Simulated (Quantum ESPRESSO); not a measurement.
**Magnetic state of Er2SO2 from several starts**

Does Er2SO2 prefer parallel or opposed moments, or none?

Program: Quantum ESPRESSO 7.5. Level of theory: PBE with U = 6 eV on Er f (atomic projectors); plane waves with SSSP 1.3 efficiency PBE potentials, no spin-orbit coupling. Results are calculated unless marked as measured.

## Step 1: Starting point

It takes space group P-3m1 (No. 164, trigonal). The conventional cell has a = 3.738 Å, b = 3.738 Å, c = 6.522 Å, α = 90.00°, β = 90.00°, γ = 120.00°. Nearest to Er lie 4 O at 2.23 to 2.25 Å and 3 S at 2.84 Å. Nearest to S lie 6 Er at 2.84 Å. Nearest to O lie 4 Er at 2.23 to 2.25 Å. Farther neighbours and most contacts between anions are not listed.

Structure file:

```cif
data_structure
_symmetry_space_group_name_H-M 'P 1'
_symmetry_Int_Tables_number 1
_cell_length_a 3.7380
_cell_length_b 3.7380
_cell_length_c 6.5220
_cell_angle_alpha 90.000
_cell_angle_beta 90.000
_cell_angle_gamma 120.000
_cell_volume 78.92
loop_
_atom_site_label
_atom_site_type_symbol
_atom_site_fract_x
_atom_site_fract_y
_atom_site_fract_z
_atom_site_occupancy
Er1 Er 0.66667 0.33333 0.71643 1
Er2 Er 0.33333 0.66667 0.28357 1
S3 S 0.00000 0.00000 0.00000 1
O4 O 0.66667 0.33333 0.37081 1
O5 O 0.33333 0.66667 0.62919 1
```

The cell comes from Materials Project 2023-11-01, a database of computed structures, and need not be the stable phase.

## Step 2: Start 1: ferro ++

The signs are those of the starting moments on the seeded atoms, the atoms that are given a moment.

Contents of pw.in:

```
&CONTROL
  calculation = 'scf'
  prefix = 'pwscf'
  outdir = './tmp'
  pseudo_dir = './pseudo'
  disk_io = 'nowf'
/
&SYSTEM
  ibrav = 0
  celldm(1) = 8
  nat = 5
  ntyp = 3
  ecutwfc = 55
  ecutrho = 440
  nbnd = 44
  occupations = 'smearing'
  smearing = 'fd'
  degauss = 0.00734986
  nspin = 2
  starting_magnetization(1) = 0.1364
  starting_magnetization(2) = 0
  starting_magnetization(3) = 0
/
&ELECTRONS
  conv_thr = 1d-08
  electron_maxstep = 150
  mixing_beta = 0.3
/
ATOMIC_SPECIES
Er    167.2590 Er.paw.z_22.atompaw.wentzcovitch.v1.2.upf
S      32.0600 s_pbe_v1.4.uspp.F.UPF
O      15.9990 O.pbe-n-kjpaw_psl.0.1.UPF
CELL_PARAMETERS alat
   0.8829830646952    0.0000000000000    0.0000000000000
  -0.4414915323476    0.7646857651371    0.0000000000000
   0.0000000000000    0.0000000000000    1.5405999813538
ATOMIC_POSITIONS crystal
Er      0.6666666700    0.3333333300    0.7164339900
Er      0.3333333300    0.6666666700    0.2835660100
S       0.0000000000    0.0000000000    0.0000000000
O       0.6666666700    0.3333333300    0.3708087000
O       0.3333333300    0.6666666700    0.6291913000
K_POINTS automatic
6 6 6 0 0 0
HUBBARD {atomic}
U Er-4f 6.0000
```

Started as:

```sh
OMP_NUM_THREADS=1 mpirun -n 4 pw.x -nk 4 -in pw.in > pw.out
```

Log:

```text
Program PWSCF v.7.5 starts

     file Er.paw.z_22.atompaw.wentzcovitch.v1.2.upf: wavefunction(s)  6S 0P 5D 0D 4F 0F renormalized
     file O.pbe-n-kjpaw_psl.0.1.UPF: wavefunction(s)  2P renormalized
     Message from routine setup:
     using ibrav=0 with symmetry is DISCOURAGED, use correct ibrav instead

     K-points division:     npool     =       4
     Subspace diagonalization in iterative solution of the eigenvalue problem:

     G-vector sticks info
     --------------------
     sticks:   dense  smooth     PW     G-vecs:    dense   smooth      PW
     Sum        1519     757    223                83093    29315    4705

     Using Slab Decomposition

     bravais-lattice index     =            0
     lattice parameter (alat)  =       8.0000  a.u.
     unit-cell volume          =     532.5927 (a.u.)^3
     number of atoms/cell      =            5
     number of atomic types    =            3
     number of electrons       =        62.00
     number of Kohn-Sham states=           44
     kinetic-energy cutoff     =      55.0000  Ry
     charge density cutoff     =     440.0000  Ry
     scf convergence threshold =      1.0E-08
     mixing beta               =       0.3000
     number of iterations used =            8  plain     mixing
     Exchange-correlation= SLA  PW   PBX  PBC
                           (   1   4   3   4   0   0   0)
     Hubbard projectors: atomic
     Hubbard parameters of DFT+U (Dudarev formulation) in eV:
     U(Er-4f) =  6.0000

     Internal variables: lda_plus_u =T, lda_plus_u_kind = 0

     Internal variables: orbital_resolved =F, hub_pot_fix =F, apply_U = F

     celldm(1)=   8.000000  celldm(2)=   0.000000  celldm(3)=   0.000000
     celldm(4)=   0.000000  celldm(5)=   0.000000  celldm(6)=   0.000000

     crystal axes: (cart. coord. in units of alat)
               a(1) = (   0.882983   0.000000   0.000000 )
               a(2) = (  -0.441492   0.764686   0.000000 )
               a(3) = (   0.000000   0.000000   1.540600 )

     reciprocal axes: (cart. coord. in units 2 pi/alat)
               b(1) = (  1.132525  0.653863 -0.000000 )
               b(2) = (  0.000000  1.307727  0.000000 )
               b(3) = (  0.000000 -0.000000  0.649098 )

     PseudoPot. # 1 for Er read from file:
     Er.paw.z_22.atompaw.wentzcovitch.v1.2.upf
     Pseudo is Projector augmented-wave + core cor, Zval = 22.0
     Generated using ATOMPAW code
     Shape of augmentation charge: BESSEL
     Using radial grid of 1114 points,  8 beta functions with:
                l(1) =   0
                l(2) =   0
                l(3) =   1
                l(4) =   1
                l(5) =   2
                l(6) =   2
                l(7) =   3
                l(8) =   3
     Q(r) pseudized with 0 coefficients

     PseudoPot. # 2 for S  read from file:
     s_pbe_v1.4.uspp.F.UPF
     Pseudo is Ultrasoft + core correction, Zval =  6.0
     Generated by new atomic code, or converted to UPF format
     Using radial grid of  907 points,  6 beta functions with:
                l(1) =   0
                l(2) =   0
                l(3) =   1
                l(4) =   1
                l(5) =   2
                l(6) =   2
     Q(r) pseudized with  8 coefficients,  rinner =    1.300   1.300   1.300
                                                       1.300   1.300

     PseudoPot. # 3 for O  read from file:
     O.pbe-n-kjpaw_psl.0.1.UPF
     Pseudo is Projector augmented-wave + core cor, Zval =  6.0
     Generated using "atomic" code by A. Dal Corso  v.5.0.99 svn rev. 10869
     Shape of augmentation charge: BESSEL
     Using radial grid of 1095 points,  4 beta functions with:
                l(1) =   0
                l(2) =   0
                l(3) =   1
                l(4) =   1
     Q(r) pseudized with 0 coefficients

     atomic species   valence    mass     pseudopotential
     Er               22.00   167.25900     Er( 1.00)
     S                 6.00    32.06000     S ( 1.00)
     O                 6.00    15.99900     O ( 1.00)

     Starting magnetic structure
     atomic species   magnetization
     Er              0.136
     S               0.000
     O               0.000

     12 Sym. Ops., with inversion, found

   Cartesian axes

     site n.     atom                  positions (alat units)
         1        Er     tau(   1) = (   0.4414915   0.2548953   1.1037382  )
         2        Er     tau(   2) = (  -0.0000000   0.5097905   0.4368618  )
         3        S      tau(   3) = (   0.0000000   0.0000000   0.0000000  )
         4        O      tau(   4) = (   0.4414915   0.2548953   0.5712679  )
         5        O      tau(   5) = (  -0.0000000   0.5097905   0.9693321  )

     number of k points=    34  Fermi-Dirac smearing, width (Ry)=  0.0073
                       cart. coord. in units 2pi/alat
        k(    1) = (   0.0000000   0.0000000   0.0000000), wk =   0.0046296
        k(    2) = (   0.0000000   0.0000000   0.1081830), wk =   0.0092593
        k(    3) = (   0.0000000   0.0000000   0.2163659), wk =   0.0092593
        k(    4) = (   0.0000000   0.0000000  -0.3245489), wk =   0.0046296
        k(    5) = (   0.0000000   0.2179545   0.0000000), wk =   0.0277778
        [... 29 further k-points ...]

     Dense  grid:    83093 G-vectors     FFT dimensions: (  48,  48,  90)

     Smooth grid:    29315 G-vectors     FFT dimensions: (  36,  36,  60)

     Generating pointlists ...
     new r_m :   0.2175 (alat units)  1.7398 (a.u.) for type    1
     new r_m :   0.2769 (alat units)  2.2155 (a.u.) for type    2
     new r_m :   0.2175 (alat units)  1.7398 (a.u.) for type    3

     Initial potential from superposition of free atoms

     starting charge      61.9916, renormalised to      62.0000

     STARTING HUBBARD OCCUPATIONS:

     =================== HUBBARD OCCUPATIONS ===================
     ------------------------ ATOM    1 ------------------------
     Tr[ns(  1)] (up, down, total) =   7.00000  4.00000 11.00000
     Atomic magnetic moment for atom   1 =   3.00000
     [... lines left out ...]
     ------------------------ ATOM    2 ------------------------
     Tr[ns(  2)] (up, down, total) =   7.00000  4.00000 11.00000
     Atomic magnetic moment for atom   2 =   3.00000
     [... lines left out ...]
     Number of occupied Hubbard levels =   22.0000

     Atomic wfc used for Hubbard projectors are NOT orthogonalized

     Starting wfcs are   76 randomized atomic wfcs
     Checking if some PAW data can be deallocated...

     Self-consistent Calculation

     iteration #  1     ecut=    55.00 Ry     beta= 0.30
     Davidson diagonalization with overlap
     ethr =  1.00E-02,  avg # of iterations =  2.6

     =================== HUBBARD OCCUPATIONS ===================
     ------------------------ ATOM    1 ------------------------
     Tr[ns(  1)] (up, down, total) =   7.00148  4.40551 11.40698
     Atomic magnetic moment for atom   1 =   2.59597
     [... lines left out ...]
     ------------------------ ATOM    2 ------------------------
     Tr[ns(  2)] (up, down, total) =   7.00148  4.40551 11.40698
     Atomic magnetic moment for atom   2 =   2.59597
     [... lines left out ...]
     Number of occupied Hubbard levels =   22.8140

     total energy              =   -1878.93131783 Ry
     estimated scf accuracy    <       1.28693227 Ry

     total magnetization       =     5.64 Bohr mag/cell
     absolute magnetization    =     5.64 Bohr mag/cell

     iteration #  2     ecut=    55.00 Ry     beta= 0.30
     Davidson diagonalization with overlap
     ethr =  2.08E-03,  avg # of iterations =  2.1

     total energy              =   -1879.35447090 Ry
     estimated scf accuracy    <       0.42673125 Ry

     total magnetization       =     6.00 Bohr mag/cell
     absolute magnetization    =     6.00 Bohr mag/cell

     iteration #  3     ecut=    55.00 Ry     beta= 0.30
     Davidson diagonalization with overlap
     ethr =  6.88E-04,  avg # of iterations =  1.1

     total energy              =   -1879.45668322 Ry
     estimated scf accuracy    <       0.34372398 Ry

     total magnetization       =     5.97 Bohr mag/cell
     absolute magnetization    =     5.97 Bohr mag/cell

     [... further iterations left out ...]

     iteration # 25     ecut=    55.00 Ry     beta= 0.30
     Davidson diagonalization with overlap
     ethr =  1.94E-08,  avg # of iterations =  1.8

     total energy              =   -1879.89654378 Ry
     estimated scf accuracy    <       0.00000126 Ry

     total magnetization       =     6.00 Bohr mag/cell
     absolute magnetization    =     6.03 Bohr mag/cell

     iteration # 26     ecut=    55.00 Ry     beta= 0.30
     Davidson diagonalization with overlap
     ethr =  2.04E-09,  avg # of iterations =  2.8

     total energy              =   -1879.89655048 Ry
     estimated scf accuracy    <       0.00000009 Ry

     total magnetization       =     6.00 Bohr mag/cell
     absolute magnetization    =     6.03 Bohr mag/cell

     iteration # 27     ecut=    55.00 Ry     beta= 0.30
     Davidson diagonalization with overlap
     ethr =  1.44E-10,  avg # of iterations =  3.5

     total energy              =   -1879.89655054 Ry
     estimated scf accuracy    <       0.00000002 Ry

     total magnetization       =     6.00 Bohr mag/cell
     absolute magnetization    =     6.03 Bohr mag/cell

     iteration # 28     ecut=    55.00 Ry     beta= 0.30
     Davidson diagonalization with overlap
     ethr =  3.23E-11,  avg # of iterations =  2.5

     Magnetic moment per site  (integrated on atomic sphere of radius R)
     atom   1 (R=0.217)  charge= 17.9627  magn=  2.9572
     atom   2 (R=0.217)  charge= 17.9627  magn=  2.9572
     atom   3 (R=0.277)  charge=  5.3272  magn=  0.0018
     atom   4 (R=0.217)  charge=  6.0669  magn= -0.0034
     atom   5 (R=0.217)  charge=  6.0669  magn= -0.0034

     End of self-consistent calculation

     =================== HUBBARD OCCUPATIONS ===================
     ------------------------ ATOM    1 ------------------------
     Tr[ns(  1)] (up, down, total) =   7.00372  4.05252 11.05625
     Atomic magnetic moment for atom   1 =   2.95120
     [... lines left out ...]
     ------------------------ ATOM    2 ------------------------
     Tr[ns(  2)] (up, down, total) =   7.00372  4.05252 11.05625
     Atomic magnetic moment for atom   2 =   2.95120
     [... lines left out ...]
     Number of occupied Hubbard levels =   22.1125

     [... lines left out ...]
     the Fermi energy is    13.2993 ev

!    total energy              =   -1879.89655058 Ry
     estimated scf accuracy    <          8.9E-09 Ry
     smearing contrib. (-TS)   =      -0.00000089 Ry
     internal energy E=F+TS    =   -1879.89654969 Ry

     The total energy is F=E-TS. E is the sum of the following terms:
     one-electron contribution =    -533.72780213 Ry
     hartree contribution      =     280.94762646 Ry
     xc contribution           =     -89.72314685 Ry
     ewald contribution        =    -541.62546024 Ry
     Hubbard energy            =       0.02110063 Ry
     one-center paw contrib.   =    -995.78886757 Ry

     total magnetization       =     6.00 Bohr mag/cell
     absolute magnetization    =     6.03 Bohr mag/cell

     convergence has been achieved in  28 iterations

=------------------------------------------------------------------------------=
   JOB DONE.
=------------------------------------------------------------------------------=
```

The job ended after 3.1 min (4 MPI ranks of Intel Xeon Platinum 8488C (Sapphire Rapids), shared host; peak memory 1.4 GiB).

Spin moment in the atom's sphere by atom:

| atom | spin moment in the atom's sphere (μB) |
| --- | --- |
| Er1 | 2.96 |
| Er2 | 2.96 |
| S3 | 0.00 |
| O4 | 0.00 |
| O5 | 0.00 |

This step gave:

```
smearing term TS       : 1.21e-5 eV
magnetization          : 6 μB
absolute magnetization : 6.03 μB
final state            : ferromagnetic
```

[end of part 1 of 2]

[Logs and program files are shortened in this print: banners, set-up blocks, solver, clock and traceback lines can be left out without a mark of their own.]

[Logs are printed without paths, hosts, clocks, repeated set-up lines and the standing remarks that a program may print on its own settings, such as how far it seeks lower states.]

[Hosts, paths, dates, database ids (printed as entryN), source tags and the programs' standing remarks are cut or masked in the printed files.]

[Where a cell is said to come from a database of computed structures, the database is the Materials Project.]
